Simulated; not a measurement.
Planning a run of the program on Mg2Si (Fm-3m). The input:

```yaml
crystal:
  lattice:
    - [0.0, 3.175, 3.175]
    - [3.175, 0.0, 3.175]
    - [3.175, 3.175, 0.0]
  atoms:
    - { symbol: Mg, position: [0.25, 0.25, 0.25] }
    - { symbol: Mg, position: [0.75, 0.75, 0.75] }
    - { symbol: Si, position: [0.0, 0.0, 0.0] }
kpoints:
  mp_grid: { grid: [4, 4, 4] }
hamiltonian:
  xc: pbe
  pseudopotentials: { kind: paw, source: dft }
scf:
  occupations: { method: fixed }
gw:
  n_empty_bands: 191
  ecut_chi: 120
  qp_bands: [v2, c2]
  qp_kpoints: band_edges
  screening: { model: contour_deformation }
```

```sh
dft run input.yaml --threads 3 --pin off --max-ram 92160MiB --backend cuda --events-out ev --progress --plain --runs-dir out --devices 1 --max-vram 13GiB
```

**Question.** Estimate wall time and host memory on 1 × NVIDIA H100 80GB HBM3 (shared by 6 runs) with 3 threads of AMD EPYC 7R13 (Zen 3), shared host.

It took 16 s; on shared hardware allow 8 s to 32 s. Peak host memory was 1.1 GiB. The sizes that set the cost: 2229 plane waves a state, 8 irreducible k points, 203 bands summed, 181 plane waves in the screening and 6 SCF cycles.

The screening grows as filled bands × empty bands × pairs of k points, times the square of the screening basis for the matrix.

[Paths, hosts, dates, memory and timing lines, banners, echoed tables and standing remarks are left out of the program output.]

[Logs are printed without paths, hosts, clocks, repeated set-up lines and the standing remarks that a program may print on its own settings, such as how far it seeks lower states.]

[Runs of the session that timed out or met a known fault of the program may be left out.]

[Cells called generated may have been cut or substituted from an entry of the Crystallography Open Database or the Materials Project.]

[Hosts, paths, dates, database ids (printed as entryN), source tags and the programs' standing remarks are cut or masked in the printed files.]
